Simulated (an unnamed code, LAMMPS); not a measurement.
# Settings and their price: liquid acetonitrile at 298 K (108 atoms)

Density of this cell: 0.782 g/cm³. The cell holds 108 atoms: 36 C, 18 N and 54 H. Its edges and angles: a = 11.620 Å, b = 11.620 Å, c = 11.620 Å, α = 90.0°, β = 90.0°, γ = 90.0°. 18 acetonitrile placed at random, at 0.782 g/cm³; overlaps pushed apart, then 10 ps at 398 K with MMFF94 bonds, angles, torsions, charges and radii (Halgren, J. Comput. Chem. 17, 490 (1996)) in harmonic and 12-6 forms. Snapshot after 20 ps at 298 K and fixed volume. The starting density is a measured one.

Geometry: as built.

Reference run: Kohn-Sham DFT, PBE+D3(BJ), PAW (set soft_2), plane waves (unnamed code), cutoff 420 eV, Γ point, fixed occupations.

* r.m.s. force component: 0.9387 eV/Å
* pressure: -0.2078 GPa
* gap (highest filled to lowest empty level): 5.956 eV
* SCF cycles: 10
* time: 15 s on 4 threads of Arm Neoverse V2, shared host

Q: Estimate how much each variant changes the results, and its time and memory.
- support functions medium
- functional r2SCAN+D3(BJ) (500 eV)
- cutoff 600 eV
- cutoff 500 eV

Differences are against the plane-wave reference (Kohn-Sham DFT, PBE+D3(BJ), PAW (set soft_2), plane waves), whose r.m.s. force component is 0.939 eV/Å. Energies are set beside the reference only for runs with its functional, potentials and electron count. The program adds a Pulay correction for the finite basis to its stress, so pressure follows the cutoff otherwise than in a code without one. Times are for 4 threads of Arm Neoverse V2, shared host. The reference's time includes grids, which some other runs skip.

| run | Δ force, r.m.s. (meV/Å) | share of r.m.s. force (%) | Δ energy (meV/atom) | Δ pressure (GPa) | Δ gap (eV) | cycles | time | host memory (GiB) |
| --- | --- | --- | --- | --- | --- | --- | --- | --- |
| reference | - | - | - | - | - | 10 | 15 s | 1.5 |
| support functions medium | 6.82 | 0.727 | -3.65 | -0.0294 | 4.0e-4 | 14 | 1.8 min | 2.3 |
| functional r2SCAN+D3(BJ) (500 eV) | 313 | 33.3 | - | -1.43 | 0.521 | 12 | 56 s | 3.9 |
| cutoff 600 eV | 5.24 | 0.558 | -3.03 | -0.0238 | 2.0e-4 | 10 | 23 s | 2.3 |
| cutoff 500 eV | 4.00 | 0.426 | -2.58 | -0.0161 | 3.0e-4 | 10 | 20 s | 1.9 |

The change to functional r2SCAN+D3(BJ) (500 eV) moves the forces by 313 meV/Å r.m.s. (33 %). Among numerical settings the force difference runs from 4.0 meV/Å (cutoff 500 eV) to 6.8 meV/Å (support functions medium). At 108 atoms the run with support functions medium takes roughly 7.1 times the time of plane waves (whose run also made extra analyses, so the like-for-like ratio is larger), in 14 SCF cycles against 10. Differences between support functions and plane waves include what basis error the plane-wave run still has. 

[Hosts, paths, dates, database ids (printed as entryN), source tags and the programs' standing remarks are cut or masked in the printed files.]

[The MMFF94 radii named for the starting cell were scaled by 0.96; in molecules described by MMFF94, hydrogen bound to N, O or S took a small fixed 12-6 site in their place.]
